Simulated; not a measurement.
# CuCl (P6_3mc): Grüneisen parameters

Wanted: mode Grüneisen parameters of CuCl (P6_3mc).

Program: an electronic-structure code. Level of theory: DFT PBEsol, scalar-relativistic, plane waves, PAW; PAW set soft_1. Results are calculated unless marked as measured.

## Step 1: Starting point

It takes space group P6_3mc (No. 186, hexagonal). The conventional cell has a = 3.717 Å, b = 3.717 Å, c = 6.183 Å, α = 90.00°, β = 90.00°, γ = 120.00°. Nearest to Cu lie 4 Cl at 2.27 to 2.30 Å. Nearest to Cl lie 4 Cu at 2.27 to 2.30 Å. Farther neighbours and most contacts between anions are not listed.

## Step 2: The dispersion

The cell comes from relaxations at this level that are not shown. Stability and thermal properties need the whole zone. Linear response on a 2×2×2 q mesh gives force constants as far as a supercell of that size would, and the tensors from the zone-centre run are typed in so that the long-range dipole term is interpolated apart.

Input file input.yaml:

```yaml
crystal:
  lattice:
    - [3.716761596, 0.0, 0.0]
    - [-1.858380798, 3.2188099619, 0.0]
    - [0.0, 0.0, 6.1833216821]
  atoms:
    - { symbol: Cu, position: [0.3333333333, 0.6666666667, 0.0086890026] }
    - { symbol: Cu, position: [0.6666666667, 0.3333333333, 0.5086890026] }
    - { symbol: Cl, position: [0.3333333333, 0.6666666667, 0.3763109974] }
    - { symbol: Cl, position: [0.6666666667, 0.3333333333, 0.8763109974] }
kpoints:
  mp_grid: { grid: [12, 12, 6] }
hamiltonian:
  xc: pbesol
  pseudopotentials: { kind: paw, paw: { folder: soft_1 }, xc_functional: pbe }
scf:
  occupations: { method: fixed }
output:
  eigenvalues: true
phonons:
  method: dfpt
  qmesh: [2, 2, 2]
  temperatures: { t_max: 1000, t_step: 50 }
  qpath:
    path:
      - [[0.0, 0.0, 0.0], [0.5, 0.0, 0.0], [0.33333333, 0.33333333, 0.0], [0.0, 0.0, 0.0], [0.0, 0.0, 0.5], [0.5, 0.0, 0.5], [0.33333333, 0.33333333, 0.5], [0.0, 0.0, 0.5]]
      - [[0.5, 0.0, 0.5], [0.5, 0.0, 0.0]]
      - [[0.33333333, 0.33333333, 0.5], [0.33333333, 0.33333333, 0.0]]
    npoints: 10
  non_analytic_term:
    high_frequency_dielectric_tensor: [[5.3564, 0.0, 0.0], [0.0, 5.3564, 0.0], [0.0, 0.0, 5.6475]]
    born_effective_charges:
      - { species: Cu, tensor: [[1.0048, 0.0, 0.0], [0.0, 1.0048, 0.0], [0.0, 0.0, 1.0602]] }
      - { species: Cu, tensor: [[1.0048, 0.0, 0.0], [0.0, 1.0048, 0.0], [0.0, 0.0, 1.0602]] }
      - { species: Cl, tensor: [[-1.0048, 0.0, 0.0], [0.0, -1.0048, 0.0], [0.0, 0.0, -1.0602]] }
      - { species: Cl, tensor: [[-1.0048, 0.0, 0.0], [0.0, -1.0048, 0.0], [0.0, 0.0, -1.0602]] }
    source: "zone-centre run at this cell"
```

The run is started by

```sh
$ dft run input.yaml --threads 4 --pin off --max-ram 10240MiB --backend cpu --events-out ev --progress --plain --runs-dir out
```

Numbers of over 12 decimals in the logs are rounded to 6 here.

Output:

```text
Warning: phonons: the dynamical matrix that this run interpolates holds no multipole term above the dipole-dipole one, and a site of this crystal is no centre of inversion, so its interpolated transverse optical and acoustic branches and sound speeds can stay off near Gamma, and the density of states and the thermodynamics with them. What a run solves at a wave vector of phonons.qpoints, Gamma apart, where the deck admits one, is free of this, and under fd what a larger phonons.supercell samples
Engine: dft, aarch64-unknown-linux-gnu
Pseudopotentials: kind: paw
Pseudopotential: Cu, paw, valence charge 19, recommended cutoff 420 eV (normal), soft_1/Cu.paw
Pseudopotential: Cl, paw, valence charge 7, recommended cutoff 420 eV (normal), soft_1/Cl.paw
Functional definition: PBEsol
  exchange = pbesol_x
  correlation = pbesol_c
Crystal: 4 atoms, lattice volume = 73.974 Å³
Basis set: ecut = 420 eV, 1425 PW (Γ), exchange–correlation on 50×50×96 points (8 copies of the dense FFT grid, shifted against one another)
Bands: 32, of which v1, the nominal top of the filled ones, is band 26 counted from 1 (25 counted from 0)
Symmetry: 12 space group operations
k-points: 76 of 864 (time reversal used)
Non-local potential: Cu, projectors of the file, l = 0: 3, l = 1: 2, l = 2: 3, l = 3: 1
Non-local potential: Cl, projectors of the file, l = 0: 2, l = 1: 2, l = 2: 1
PAW form: soft (Blöchl's): semilocal exchange-correlation on the pseudo side does not see the compensation charge
PAW frozen core: Cu, regenerated for the run's functional, and the local potential with it (the file was generated under x = pbe(κ = 0.804, μ = 0.219515), c = pbe(β = 0.066725))
PAW frozen core: Cl, regenerated for the run's functional, and the local potential with it (the file was generated under x = pbe(κ = 0.804, μ = 0.219515), c = pbe(β = 0.066725))
PAW one-centre angular grid: Cu, 590 points (default); XC on 64 Gauss nodes
PAW one-centre angular grid: Cl, 110 points (default); XC on 64 Gauss nodes
Initial density: superposition of atomic densities (chi_scale 0.1, normalization cell, long waves kept (reshape's long-wave potential 0.00 eV rms))
Initial wavefunctions: pseudopotential atomic-orbital guess
Functional: x = pbesol(κ = 0.804, μ = 0.123457), c = pbesol(β = 0.046)
SCF iter   1: F=—  HF=-15302.089425 eV  |F-HF|=—  |Δ(HF+E_count)|=         —  Δρ=9.44e-2  dr2=5.79e0  ethr=3.10e-3  ⟨swp⟩=5.2  Hψ=9093  notcnv=0  defer=298
preconditioner: auto → Resta (q_TF=auto, 2.573 Å⁻¹)  ε∞=6.7  [insulator: Δε(μ)=1.725 eV  Ē_g=10.859 eV  n_scr=22 (ndim 8)  ℏωp=25.9 eV  f_vac=0.068  ε∞_Penn≈6.7]
SCF iter   2: F=—  HF=-15300.990119 eV  |F-HF|=—  |Δ(HF+E_count)|=    1.10e0  Δρ=6.08e-2  dr2=1.03e0  ethr=3.10e-3  ⟨swp⟩=3.0  Hψ=5485  notcnv=0  defer=295
SCF iter   3: F=—  HF=-15300.624594 eV  |F-HF|=—  |Δ(HF+E_count)|=   3.66e-1  Δρ=1.70e-2  dr2=2.92e-1  ethr=1.99e-3  ⟨swp⟩=2.0  Hψ=5044  notcnv=0  defer=277
SCF iter   4: F=—  HF=-15300.604574 eV  |F-HF|=—  |Δ(HF+E_count)|=   2.00e-2  Δρ=1.10e-2  dr2=3.30e-2  ethr=5.62e-4  ⟨swp⟩=2.5  Hψ=3911  notcnv=0  defer=301
SCF iter   5: F=—  HF=-15300.646653 eV  |F-HF|=—  |Δ(HF+E_count)|=   4.21e-2  Δρ=4.71e-3  dr2=1.86e-2  ethr=6.34e-5  ⟨swp⟩=2.2  Hψ=3681  notcnv=0  defer=302
SCF iter   6: F=—  HF=-15300.644089 eV  |F-HF|=—  |Δ(HF+E_count)|=   2.56e-3  Δρ=3.08e-3  dr2=5.43e-3  ethr=3.57e-5  ⟨swp⟩=2.0  Hψ=3188  notcnv=0  defer=302
SCF iter   7: F=—  HF=-15300.643324 eV  |F-HF|=—  |Δ(HF+E_count)|=   7.65e-4  Δρ=4.33e-4  dr2=9.33e-5  ethr=1.04e-5  ⟨swp⟩=2.0  Hψ=3203  notcnv=0  defer=302
SCF iter   8: F=—  HF=-15300.643361 eV  |F-HF|=—  |Δ(HF+E_count)|=   3.65e-5  Δρ=7.94e-5  dr2=4.00e-6  ethr=1.79e-7  ⟨swp⟩=2.0  Hψ=3506  notcnv=0  defer=293
SCF iter   9: F=—  HF=-15300.643361 eV  |F-HF|=—  |Δ(HF+E_count)|=   1.50e-8  Δρ=1.47e-5  dr2=1.94e-7  ethr=7.69e-9  ⟨swp⟩=2.0  Hψ=3614  notcnv=0  defer=144
SCF iter  10: F=—  HF=-15300.643361 eV  |F-HF|=—  |Δ(HF+E_count)|=   1.11e-7  Δρ=4.96e-6  dr2=1.83e-8  ethr=3.73e-10  ⟨swp⟩=2.0  Hψ=3471  notcnv=0  defer=144
SCF iter  11: F=—  HF=-15300.643361 eV  |F-HF|=—  |Δ(HF+E_count)|=   1.17e-8  Δρ=6.09e-7  dr2=3.97e-10  ethr=3.52e-11  ⟨swp⟩=2.0  Hψ=3491  notcnv=0  defer=144
SCF iter  12: F=—  HF=-15300.643361 eV  |F-HF|=—  |Δ(HF+E_count)|=  4.31e-10  Δρ=1.40e-7  dr2=1.59e-11  ethr=1.00e-12  ⟨swp⟩=2.0  Hψ=3484  notcnv=0  defer=144
SCF iter  13: F=-15300.643361 eV  HF=-15300.643361 eV  |F-HF|=1.82e-12  |Δ(HF+E_count)|=  2.73e-11  Δρ=3.16e-8  dr2=8.70e-13  ethr=1.00e-12  ⟨swp⟩=13.0  Hψ=15767  notcnv=0
SCF 1 converged in 13 iterations: F = -15300.643361 eV  dr2 = 8.70e-13
  greatest PAW one-centre occupation: 1.000 electrons in one spin orbital (limit 2), on the Cu atom at site 1 (counted from 0), in its partial waves of l = 0
NSCF: frozen V_eff on 76 k-points
NSCF: frozen V_eff on 242 k-points
DFPT response loops at q = (0, 0, 0) (fractional): preconditioner auto → Resta (q_TF=auto, 2.573 Å⁻¹)  ε∞=10.0 (no band partly filled); β = 1.00, the filter's whole step (`scf.mixing.beta` (0.50) is not read by the response loops at its default; to damp them type it under 1.00, their step now; it binds the ground state too); Broyden in place of MSR1
NSCF: frozen V_eff on 484 k-points
DFPT response loops at q = (0, 0, -0.5) (fractional): mixed as the last ones told, above
NSCF: frozen V_eff on 484 k-points
DFPT response loops at q = (0, -0.5, 0) (fractional): mixed as the last ones told, above
NSCF: frozen V_eff on 484 k-points
DFPT response loops at q = (0, -0.5, -0.5) (fractional): mixed as the last ones told, above
SCF converged after 13 iterations
Free energy (F): -15300.643361 eV
Harris-Foulkes:  -15300.643361 eV  (|F-HF|=1.82e-12)
Internal energy: -15300.643361 eV  (E = F + TS)
E sigma→0 (E₀):  -15300.643361 eV
Fermi energy:    8.033472 eV
--- Per-component energies (eV) ---
  E_band       = -1013.004211
  E_kinetic    = 827.309252
  E_local      = -12417.864859  (includes V_loc(G=0)·N_el)
  E_nonlocal   = 1877.048880
  E_hartree    = 5312.867660
  E_xc         = -345.842214
  E_vxc        = -404.640650  (∫ρ·V_xc dr)
  E_paw        = -4860.250285  (= ΣΔE_a)
  E_vpaw       = -1520.594141  (= ΣTr[D̂ρ^β])
  E_aug_tail   = 0.002023  (compensation charges beyond the density's cutoff)
  E_ewald      = -5694.483088
  E_core_change = 0.569270  (= ΣΔE_core)
  E_smearing   = -0.000000  (= −TS)
  E_closure    = -0.000000  (closes the sum)
  Σ components = -15300.643361   (vs F -15300.643361, Δ=0.00e0)
--- Band table (eV; the first three rows and the last of 76) ---
  k-point 0: bands = [... 22 lower, 7.3416, 7.9700, 8.0335, 8.0335, 8.6302, 10.9206, 14.5873, 14.6898, ... 2 higher]
  k-point 1: bands = [... 22 lower, 7.3792, 7.7190, 7.9803, 7.9803, 9.0424, 10.8960, 14.3721, 14.7115, ... 2 higher]
  k-point 2: bands = [... 22 lower, 7.4901, 7.4901, 7.8393, 7.8393, 9.7618, 10.7732, 13.9941, 14.2413, ... 2 higher]
  k-point 75: bands = [... 22 lower, 6.6989, 6.6989, 7.0943, 7.0943, 12.4772, 12.4772, 13.5367, 13.5367, ... 2 higher]
--- Phonons (Γ-DFPT): 4 representative perturbations + reference (Σ response iterations 14) ---
  ASR residual: 1.976e-5 → 0.000e0 eV/Å²; symmetrization residual: 1.601e-6 eV/Å²
  ASR residual per site (eV/Å²): 1.18e-5 1.18e-5 1.98e-5 1.98e-5
  Γ frequencies (cm⁻¹): 0.00 0.00 0.00 36.46 36.46 120.58 167.26 167.26 184.64 196.58 196.58 274.29
--- Phonons (arbitrary-q DFPT): 4 irreducible q on the 2×2×2 mesh ---
  q = [0.0000, 0.0000, 0.0000] (star 1, of the zone-centre solve; hermiticity 5.24e-7, symmetrization 3.35e-13): -0.00 -0.00 0.00 36.46 36.46 120.58 167.26 167.26 184.64 196.58 196.58 274.29
  q = [0.0000, 0.0000, -0.5000] (star 1, 4 solved perturbations in 684 linear systems a pass and spin channel, the states on 242 of 864 k-point pairs; hermiticity 1.48e-6, symmetrization 2.43e-12): 30.98 30.98 30.98 30.98 99.08 99.08 182.64 182.64 182.64 182.64 243.18 243.18
  q = [0.0000, -0.5000, 0.0000] (star 3, 6 solved perturbations on 242 of 864 k-point pairs; hermiticity 9.51e-7, symmetrization 3.90e-12): 32.78 44.53 47.40 54.39 109.13 125.63 199.39 225.02 230.11 249.06 249.17 262.78
  q = [0.0000, -0.5000, -0.5000] (star 3, 6 solved perturbations on 242 of 864 k-point pairs; hermiticity 8.55e-7, symmetrization 3.95e-12): 41.85 41.85 43.30 43.30 119.72 119.72 215.74 215.74 231.40 231.40 259.82 259.82
  sum rule: each row above includes the acoustic sum rule's correction from the zone centre's row sums; it moved no ω² by more than (0.39 cm⁻¹)²
  mesh force constants: q→R imaginary residual 4.62e-18; ASR residual 1.976e-5 → 0.000e0 eV/Å²; symmetrization residual 6.217e-15 eV/Å²
  interpolated dispersion: 94 rows × 12 modes
  density of states and harmonic sums: on the 20×20×10 q-mesh, interpolated from the force constants of a 2×2×2 supercell (with the dipole–dipole term of supplied tensors)
  largest difference from the sums on the solved wave vectors: F 7.00e-2 eV, S 1.02e-4 and C_V 3.22e-5 eV/K
  zero-point energy: 0.109397 eV/cell   skipped modes (ω ≤ 0): 3   left out of the sums: 6.25e-5 of the cell's modes: C_V's classical limit lies that fraction below 3 k_B per atom; for a crystal, a wire or a layer, F and S can be off by more, and a phonons.interpolated_qmesh denser along its periods is the remedy for the sampling
```

It took 5.4 min on 4 threads of Arm Neoverse V1, shared host; peak memory 1.5 GiB.

Numbers from this step:

- gap on the k-mesh: 0.5967 eV
- volume per atom: 18.49 Å³
- sum-rule residual before enforcement: 1.98e-5 eV/Å²
- lowest frequency on the path: 0 cm⁻¹
- point group: 6mm
- highest frequency on the path or at a solved wavevector: 274.3 cm⁻¹
- highest optical mode at the zone centre (no LO-TO term): 274.3 cm⁻¹
- lowest optical zone-centre mode: 36.46 cm⁻¹
- lowest mode on the q mesh (acoustic modes at Γ apart): 30.98 cm⁻¹

Frequencies (cm⁻¹) solved at each irreducible wavevector; negative means imaginary. Frequencies by wavevector, by row:

```tsv
q in reciprocal lattice units	star	mode 1	mode 2	mode 3	mode 4	mode 10	mode 11	mode 12
0 0 0	1	0	0	0	36.5	196.6	196.6	274.3
0 0 -0.5	1	31	31	31	31	182.6	243.2	243.2
0 -0.5 0	3	32.8	44.5	47.4	54.4	249.1	249.2	262.8
0 -0.5 -0.5	3	41.9	41.9	43.3	43.3	231.4	259.8	259.8
```

Symmetry leaves 4 wavevectors to solve. The lowest mode among them, the acoustic zeros apart, lies at q = (0, 0, -0.5) and is real, 31.0 cm⁻¹.

## Step 3: Relaxing at another volume, volume ratio 0.97

The volume is scaled by 0.97 and held, while shape and atoms relax as far as symmetry allows. The modes can then be followed against volume.

input.yaml, the sections that differ from step 2:

```yaml
crystal:
  lattice:
    - [3.6792159826, 0.0, 0.0]
    - [-1.8396079913, 3.1862945069, 0.0]
    - [0.0, 0.0, 6.1208596168]
  atoms:
    - { symbol: Cu, position: [0.3333333333, 0.6666666667, 0.0086890026] }
    - { symbol: Cu, position: [0.6666666667, 0.3333333333, 0.5086890026] }
    - { symbol: Cl, position: [0.3333333333, 0.6666666667, 0.3763109974] }
    - { symbol: Cl, position: [0.6666666667, 0.3333333333, 0.8763109974] }
output:
  forces: true
  stress: true
  eigenvalues: true
relax:
  adjacent_minimum: "off"
  f_tol: 0.001
  max_steps: 60
  cell: { stress_tol: 0.01, fix: [volume] }
# kpoints, hamiltonian, scf: as in step 2
# phonons: removed
```

Output:

```text
[...]
Crystal: 4 atoms, lattice volume = 71.755 Å³
Basis set: ecut = 420 eV, 1401 PW (Γ), exchange–correlation on 50×50×90 points (8 copies of the dense FFT grid, shifted against one another)
Bands: 32, of which v1, the nominal top of the filled ones, is band 26 counted from 1 (25 counted from 0)
Symmetry: 12 space group operations
[...]
k-points: 76 of 864 (time reversal used)
[...]
cell:  # Å, volume = 71.7552 Å³
    - [3.670265, 3.3207184539670893e-19, 0]
    - [-1.835132, 3.178542, 0]
    - [0, 0, 6.150752]
  atoms:
    - { symbol: Cu, position: [0.333333, 0.666667, 0.00987968] }
    - { symbol: Cu, position: [0.666667, 0.333333, 0.509880] }
    - { symbol: Cl, position: [0.333333, 0.666667, 0.375120] }
    - { symbol: Cl, position: [0.666667, 0.333333, 0.875120] }
[key lines of the parts left out:]
SCF converged after 9 iterations
Free energy (F): -15300.629801 eV
Fermi energy:    8.462429 eV
P = ⅓ Tr σ = 2.0195 GPa (20.195 kbar)
```

Wall time 31 s (4 threads); peak memory 0.45 GiB.

Relaxation path:

```tsv
step	energy less that of the first step (eV)	largest force component (eV/Å)	pressure (GPa)	volume (Å³)
1	0.0000	0.0024	2.06	71.76
2	-0.0001	0.0065	2.05	71.76
3	-0.0002	0.0125	2.03	71.76
4	-0.0003	0.0002	2.02	71.76
5	-0.0003	0.0000	2.02	71.76
6*	-0.0003	0.0001	2.02	71.76
```

Relaxation steps marked * repeat the geometry before them on a plane-wave basis chosen anew for their cell, so energy and pressure can jump there.

The run keeps the 12 symmetry operations that it works with, so distortions that break them were not tested.

```tsv
conventional cell, symmetrised	before	after	change
a (Å)	3.679	3.670	-0.2 %
b (Å)	3.679	3.670	-0.2 %
c (Å)	6.121	6.151	+0.5 %
volume (Å³/atom)	17.94	17.94	+0.0 %
```

Final coordinates:

```xyz
4
Lattice="3.6703 0.0000 0.0000 -1.8351 3.1785 0.0000 0.0000 0.0000 6.1508" Properties=species:S:1:pos:R:3 pbc="T T T"
Cu    0.0000    2.1190    0.0608
Cu    1.8351    1.0595    3.1361
Cl    0.0000    2.1190    2.3073
Cl    1.8351    1.0595    5.3826
```

This step gave:

| Item | Value |
| --- | --- |
| pressure | 2.019 GPa |
| gap on the k-mesh | 0.6675 eV |
| volume per atom | 17.94 Å³ |
| direct gap on mesh | 0.6675 eV |

The cell grew by 0.0 % in volume. First to last step the energy falls by 0.000 eV, across changes of basis; the largest move, 0.007 Å, is that of Cl4 and 3 other atoms alike.

(Part 1 of 2 ends here.)

[Logs are printed without paths, hosts, clocks, repeated set-up lines and the standing remarks that a program may print on its own settings, such as how far it seeks lower states.]

[Hosts, paths, dates, database ids (printed as entryN), source tags and the programs' standing remarks are cut or masked in the printed files.]
